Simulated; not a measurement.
# A convergence test on InAgTe2 (I-42d): k mesh of the hybrid

How far can the k mesh of the hybrid be lowered for the gap of InAgTe2 (I-42d)?

Program: the unnamed code. Level of theory: DFT, HSE06, plane waves, PAW; PAW set soft_1. Results are calculated unless marked as measured.

### 1. The structure

The structure is tetragonal, space group I-42d (No. 122). The conventional cell has a = 6.467 Å, b = 6.467 Å, c = 12.633 Å, α = 90.00°, β = 90.00°, γ = 90.00°. Nearest to In lie 4 Te at 2.74 Å. Nearest to Ag lie 4 Te at 2.82 Å. Nearest to Te lie 2 In at 2.74 Å and 2 Ag at 2.82 Å. Farther neighbours and most contacts between anions are not listed.

The cell and positions come from the Crystallography Open Database and are kept as given unless a step says otherwise. Spin-orbit coupling is left out unless a step names it.

### 2. k mesh of the hybrid: 2×2×2

input.yaml

```yaml
crystal:
  lattice:
    - [-3.2336, 3.2336, 6.31655]
    - [3.2336, -3.2336, 6.31655]
    - [3.2336, 3.2336, -6.31655]
  atoms:
    - { symbol: In, position: [0.5, 0.5, 0.0] }
    - { symbol: In, position: [0.25, 0.75, 0.5] }
    - { symbol: Ag, position: [0.0, 0.0, 0.0] }
    - { symbol: Ag, position: [0.75, 0.25, 0.5] }
    - { symbol: Te, position: [0.375, 0.3868, 0.5118] }
    - { symbol: Te, position: [0.6132, 0.125, 0.9882] }
    - { symbol: Te, position: [0.875, 0.8632, 0.4882] }
    - { symbol: Te, position: [0.1368, 0.625, 0.0118] }
kpoints:
  mp_grid: { grid: [2, 2, 2] }
  band_path:
    path:
      - [0.0, 0.0, 0.0]
      - [0.0, 0.0, 0.5]
      - [0.25, 0.25, 0.25]
      - [0.0, 0.5, 0.0]
      - [0.5, 0.5, -0.5]
      - [0.31551681, 0.68448319, -0.31551681]
      - [-0.31551681, 0.31551681, 0.31551681]
      - [-0.13103361, 0.13103361, 0.5]
    npoints: 1
hamiltonian:
  xc: hse06
  pseudopotentials: { kind: paw, paw: { folder: soft_1 } }
scf:
  occupations: { method: fixed }
  n_extra_bands: 6
output:
  eigenvalues: true
  write_density: true
  write_potential: true
  elf: true
  volumetric_format: npy
```

Command:

```
$ dft run input.yaml --threads 3 --pin off --max-ram 92160MiB --backend cuda --events-out ev --progress --plain --runs-dir out --devices 1 --max-vram 13GiB
```

Numbers of over 12 decimals in the logs are rounded to 6 here.

What it wrote:

```text
scf.n_extra_bands = 6 over 64 filled bands (N_el = 128.0): the run solves 70 bands
GPUs: using 1 of 1 available (devices: 1).
Engine: dft, x86_64-unknown-linux-gnu
Pseudopotentials: kind: paw
Pseudopotential: In, paw, valence charge 13, recommended cutoff 420 eV (normal), soft_1/In.paw
Pseudopotential: Ag, paw, valence charge 19, recommended cutoff 420 eV (normal), soft_1/Ag.paw
Pseudopotential: Te, paw, valence charge 16, recommended cutoff 420 eV (normal), soft_1/Te.paw
Functional definition: HSE06
  parameter a = 0.25
  parameter omega = 0.11/bohr
  exchange = pbe_x - a*pbe_x_sr(omega) + a*exact_x_sr(omega)
  correlation = pbe_c
davidson cushion auto → on  (no smearing: the cushion is to keep the highest requested band from converging to the state above it; pin scf.eigensolver.cushion to override)
concurrent solve slots: 2 of 3 are kept, ahead of what memory takes: no pass of the eigensolver takes more rounds on 2
device memory: the entry about to start is reckoned to put 3.2 GiB on a device that reports 40.2 GiB free (of which the cap on the GPU budget leaves the run 13.0 GiB)
GPU FFT provider: cuFFT
GPU libraries: cuBLAS 13.8.2, cuFFT 12.4.0, cuSOLVER 12.3.4
Crystal: 8 atoms, lattice volume = 264.188 Å³
Basis set: ecut = 420 eV, 5149 PW (Γ)
Bands: 70, of which v1, the nominal top of the filled ones, is band 64 counted from 1 (63 counted from 0)
Symmetry: 8 space group operations
Space group: I-42d (ITA 122), of the structure as read, at distance tolerance 6.4e-5 Å
k-points: 4 of 8
Non-local potential: In, projectors of the file, l = 0: 2, l = 1: 2, l = 2: 2, l = 3: 1
Non-local potential: Ag, projectors of the file, l = 0: 3, l = 1: 2, l = 2: 2, l = 3: 1
Non-local potential: Te, projectors of the file, l = 0: 2, l = 1: 2, l = 2: 2, l = 3: 1
PAW form: soft (Blöchl's): semilocal exchange-correlation on the pseudo side does not see the compensation charge
PAW frozen core: In, regenerated for the run's functional, and the local potential with it (the file was generated under x = pbe(κ = 0.804, μ = 0.219515), c = pbe(β = 0.066725))
PAW frozen core: Ag, regenerated for the run's functional, and the local potential with it (the file was generated under x = pbe(κ = 0.804, μ = 0.219515), c = pbe(β = 0.066725))
PAW frozen core: Te, regenerated for the run's functional, and the local potential with it (the file was generated under x = pbe(κ = 0.804, μ = 0.219515), c = pbe(β = 0.066725))
PAW one-centre angular grid: In, 590 points (default); XC on 64 Gauss nodes
PAW one-centre angular grid: Ag, 590 points (default); XC on 96 Gauss nodes
PAW one-centre angular grid: Te, 590 points (default); XC on 64 Gauss nodes
Initial density: superposition of atomic densities (chi_scale 0.1, normalization cell, long waves kept (reshape's long-wave potential 0.01 eV rms))
Initial wavefunctions: pseudopotential atomic-orbital guess
GPU buffer pool allocated for 157464 grid points (all kernels)
GPU transforms: local potential and band sums: pruned to the plane-wave sphere, on 54×54×54
Functional: x = pbe(κ = 0.804, μ = 0.219515), c = pbe(β = 0.066725), warm-up for x = pbe(κ = 0.804, μ = 0.219515) + 0.25 (exact − pbe) at short range (hse, ω = 0.207870 Å⁻¹), c = pbe(β = 0.066725); HSE06 as pw.x's `hse` composes it (authors' and Libxc's form: `xc: wpbeh`)
iter 1 solved again at ethr=8.53e-4 eV; its pass at ethr=1.00e-1 eV (dr2=1.09e0 eV) is discarded
SCF iter   1: F=—  HF=-54299.161279 eV  |F-HF|=—  |Δ(HF+E_count)|=         —  Δρ=2.26e-2  dr2=1.24e0  ethr=8.53e-4  ⟨swp⟩=6.2  Hψ=1645  notcnv=0
preconditioner: auto → none  [insulator: Δε(μ)=0.291 eV  Ē_g=10.099 eV  n_scr=68 (ndim 8)  ℏωp=19.4 eV  f_vac=0.096]
SCF iter   2: F=—  HF=-54299.092321 eV  |F-HF|=—  |Δ(HF+E_count)|=   6.90e-2  Δρ=1.28e-2  dr2=4.37e-1  ethr=8.53e-4  ⟨swp⟩=3.0  Hψ=721  notcnv=0
SCF iter   3: F=—  HF=-54299.054935 eV  |F-HF|=—  |Δ(HF+E_count)|=   3.74e-2  Δρ=7.88e-3  dr2=1.96e-1  ethr=3.42e-4  ⟨swp⟩=3.0  Hψ=744  notcnv=0
[...]
SCF iter   2: F=—  HF=-54331.964765 eV  |F-HF|=—  |Δ(HF+E_count)|=   3.64e-2  Δρ=1.65e-3  dr2=1.01e-2  ethr=9.14e-8  ⟨swp⟩=6.5  Hψ=1341  notcnv=0
SCF iter   3: F=—  HF=-54331.997762 eV  |F-HF|=—  |Δ(HF+E_count)|=   3.30e-2  Δρ=1.19e-3  dr2=3.15e-3  ethr=9.14e-8  ⟨swp⟩=6.8  Hψ=1258  notcnv=0
SCF iter   4: F=—  HF=-54331.997001 eV  |F-HF|=—  |Δ(HF+E_count)|=   7.61e-4  Δρ=1.68e-4  dr2=2.16e-4  ethr=9.14e-8  ⟨swp⟩=4.0  Hψ=1023  notcnv=0
SCF iter   5: F=—  HF=-54331.997974 eV  |F-HF|=—  |Δ(HF+E_count)|=   9.73e-4  Δρ=1.34e-4  dr2=1.15e-4  ethr=7.65e-8  ⟨swp⟩=5.0  Hψ=838  notcnv=0
SCF iter   6: F=-54331.997937 eV  HF=-54331.997938 eV  |F-HF|=8.73e-7  |Δ(HF+E_count)|=   3.65e-5  Δρ=2.07e-5  dr2=5.45e-6  ethr=7.65e-8  ⟨swp⟩=4.0  Hψ=689  notcnv=0
SCF 2 stopped early in 6 iterations: F = -54331.997937 eV  dr2 = 5.45e-6
  greatest PAW one-centre occupation: 1.004 electrons in one spin orbital (limit 2), on the Ag atom at site 3 (counted from 0), in its partial waves of l = 0
hybrid outer 1: dexx = +4.026e-2 eV, tail = 1.68e-4 eV
GPU FFT provider: cuFFT
GPU libraries: cuBLAS 13.8.2, cuFFT 12.4.0, cuSOLVER 12.3.4
GPU buffer pool allocated for 157464 grid points (all kernels)
GPU transforms: local potential and band sums: pruned to the plane-wave sphere, on 54×54×54
Exchange kernel: α = 0.2500, screened, ω = 0.2079 Å⁻¹, Wigner–Seitz truncation, v(0) = 1004.4072 eV·Å³, q-mesh 2×2×2, nearest image of the exchange supercell L = 12.93 Å, pair-density grid 32×32×32, without the augmentation charges, whose exchange is taken in its separable form by FFT convolution over the k-point mesh (sized by the pseudopotential files, 40×45×40 at the most), smooth part of the exact exchange by density-matrix convolution in up to 2.11 GiB of GPU memory as planned if the GPU has room (build and FFT work areas not counted)
Frozen-core exchange: fock
SCF iter   1: F=—  HF=-54331.997353 eV  |F-HF|=—  |Δ(HF+E_count)|=         —  Δρ=6.85e-5  dr2=1.28e-5  ethr=6.57e-7  ⟨swp⟩=3.8  Hψ=689  notcnv=0
preconditioner: auto → none  [insulator: Δε(μ)=1.307 eV  Ē_g=11.863 eV  n_scr=68 (ndim 8)  ℏωp=19.4 eV  f_vac=0.152]
SCF iter   2: F=—  HF=-54331.997351 eV  |F-HF|=—  |Δ(HF+E_count)|=   1.39e-6  Δρ=2.32e-5  dr2=1.61e-6  ethr=8.47e-9  ⟨swp⟩=4.2  Hψ=814  notcnv=0
SCF iter   3: F=—  HF=-54331.997353 eV  |F-HF|=—  |Δ(HF+E_count)|=   1.69e-6  Δρ=6.81e-6  dr2=2.04e-7  ethr=1.02e-9  ⟨swp⟩=5.2  Hψ=759  notcnv=0  defer=7
SCF iter   4: F=-54331.997353 eV  HF=-54331.997353 eV  |F-HF|=3.59e-8  |Δ(HF+E_count)|=   4.18e-8  Δρ=3.34e-6  dr2=4.28e-8  ethr=1.30e-10  ⟨swp⟩=3.8  Hψ=787  notcnv=0
SCF 3 converged in 4 iterations: F = -54331.997353 eV  dr2 = 4.28e-8
hybrid outer 2: dexx = +2.631e-6 eV, tail = 1.90e-7 eV, Δε = 1.94e-3 eV (about 7.89e-5 eV left of the loop's levels)
device memory: the entry about to start is reckoned to put 1.6 GiB on a device that reports 46.6 GiB free (of which the cap on the GPU budget leaves the run 13.0 GiB)
NSCF: frozen V_eff on 8 k-points
hybrid SCF converged: 2 outer / 10 inner (+6 warm-up), last move |dexx| = 2.63e-6 eV, tail = 1.90e-7 eV
Stability not checked: this state was not tested for a lower state beside it, because the functional holds exact exchange (a hybrid, or Hartree-Fock), whose exchange loop this test does not read (fock_operator; see scf.lower_state_search)
Free energy (F): -54331.997353 eV
Frozen-core exchange: fock
Harris-Foulkes:  -54331.997353 eV  (|F-HF|=3.59e-8)
Internal energy: -54331.997353 eV  (E = F + TS)
E sigma→0 (E₀):  -54331.997353 eV
Fermi energy:    7.131090 eV
--- Per-component energies (eV) ---
  E_band       = -2291.082834
  E_kinetic    = 2068.094629
  E_local      = -16533.277630  (includes V_loc(G=0)·N_el)
  E_nonlocal   = 980.949769
  E_hartree    = 7819.261287
  E_xc         = -874.278584
  E_vxc        = -786.592515  (∫ρ·V_xc dr)
  E_exx        = -406.389907  (= α·E_x^exact, valence–valence)
  E_paw        = -34874.834402  (= ΣΔE_a)
  E_vpaw       = -2846.019424  (= ΣTr[D̂ρ^β])
  E_aug_tail   = 0.001385  (compensation charges beyond the density's cutoff)
  E_ewald      = -12510.665858
  E_core_change = -0.858042  (= ΣΔE_core)
  E_smearing   = -0.000000  (= −TS)
  E_closure    = -0.000000  (closes the sum)
  Σ components = -54331.997353   (vs F -54331.997353, Δ=0.00e0)
--- Band table (eV) ---
  k-point 0: bands = [... 60 lower, 5.1816, 7.0407, 7.0407, 7.1311, 8.4381, 10.0140, 10.2495, 11.5912, ... 2 higher]
  k-point 1: bands = [... 60 lower, 6.2146, 6.2146, 6.5552, 6.5552, 9.2331, 9.2331, 11.0250, 11.0250, ... 2 higher]
  k-point 2: bands = [... 60 lower, 5.3795, 5.7944, 5.9747, 6.5078, 9.9886, 10.4287, 11.0414, 11.8029, ... 2 higher]
  k-point 3: bands = [... 60 lower, 5.7477, 5.7477, 6.1185, 6.1185, 9.8205, 9.8205, 10.0641, 10.0641, ... 2 higher]
```

Wall time 23 s (1 × NVIDIA H100 80GB HBM3 (shared by 6 runs) with 3 threads of AMD EPYC 7R13 (Zen 3), shared host); peak memory 1.4 GiB; 35 s of CPU time.

This step gave:

```
gap                     : 1.307 eV
valence top at          : Γ
conduction bottom at    : Γ
least direct gap        : 1.307 eV
exact-exchange fraction : 0.25
```

The gap is direct, at Γ.

### 3. k mesh of the hybrid: 4×4×4

Edit input.yaml of step 2 so:

```diff
@@ -15,3 +15,3 @@
 kpoints:
-  mp_grid: { grid: [2, 2, 2] }
+  mp_grid: { grid: [4, 4, 4] }
   band_path:
@@ -35,5 +35 @@
   eigenvalues: true
-  write_density: true
-  write_potential: true
-  elf: true
-  volumetric_format: npy
```

What it wrote:

```text
[...]
GPUs: using 1 of 1 available (devices: 1).
[...]
GPU FFT provider: cuFFT
GPU libraries: cuBLAS 13.8.2, cuFFT 12.4.0, cuSOLVER 12.3.4
Crystal: 8 atoms, lattice volume = 264.188 Å³
Basis set: ecut = 420 eV, 5149 PW (Γ)
Bands: 70, of which v1, the nominal top of the filled ones, is band 64 counted from 1 (63 counted from 0)
[... 1 set-up line as in the run before ...]
[...]
k-points: 13 of 64 (time reversal used)
[...]
Fermi energy:    7.128817 eV
[...]
--- Band table (eV; the first three rows and the last of 13) ---
  k-point 0: bands = [... 60 lower, 5.1764, 7.0371, 7.0371, 7.1288, 8.4072, 10.0050, 10.2360, 11.5866, ... 2 higher]
  k-point 1: bands = [... 60 lower, 5.6027, 5.8001, 6.3585, 6.8519, 9.5792, 10.1997, 10.9670, 11.2329, ... 2 higher]
  k-point 2: bands = [... 60 lower, 6.2107, 6.2107, 6.5506, 6.5506, 9.2156, 9.2156, 11.0122, 11.0122, ... 2 higher]
  k-point 12: bands = [... 60 lower, 5.7435, 5.7435, 6.1140, 6.1140, 9.8105, 9.8105, 10.0566, 10.0566, ... 2 higher]
[key lines of the parts left out:]
Free energy (F): -54332.163917 eV
```

The job ended after 80 s (1 × NVIDIA H100 80GB HBM3 (shared by 6 runs) with 3 threads; peak memory 2.2 GiB; 2.3 min of CPU time).

This step gave:

* gap: 1.278 eV
* valence top at: Γ
* conduction bottom at: Γ
* least direct gap: 1.278 eV

The gap is 1.278 eV, −0.029 eV from the run before at this level.

### 4. The series

Differences are against the last row; a negative gap means that bands overlap, and a run with a band path holds that path's time. Times are wall times on 1 × NVIDIA H100 80GB HBM3 (shared by 6 runs) with 3 threads of AMD EPYC 7R13 (Zen 3), shared host, good to a factor of about two.

```csv
k mesh of the hybrid,gap (eV),direct gap (eV),gap error (eV),energy error (meV/atom),irreducible k,time
2×2×2,1.307,1.307,+0.029,+20.8,4,23 s
4×4×4,1.278,1.278,+0.000,+0.0,13,80 s
```

### 5. Outcome

```
2×2×2 : 1.307 eV
4×4×4 : 1.278 eV
```

The gap holds to 0.02 eV from 4×4×4 on, the last run itself, so the series does not show convergence. At 2×2×2 the gap is off by +0.029 eV and the energy by +21 meV/atom. The gap is read over the mesh and added points near the edges, so meshes differ mainly through the density and, for a hybrid, the exchange operator.

[Paths, hosts, dates, memory and timing lines, banners, echoed tables and standing remarks are left out of the program output.]

[Logs are printed without paths, hosts, clocks, repeated set-up lines and the standing remarks that a program may print on its own settings, such as how far it seeks lower states.]

[Runs of the session that timed out or met a known fault of the program may be left out.]

[Cells called generated may have been cut or substituted from an entry of the Crystallography Open Database or the Materials Project.]

[Hosts, paths, dates, database ids (printed as entryN), source tags and the programs' standing remarks are cut or masked in the printed files.]
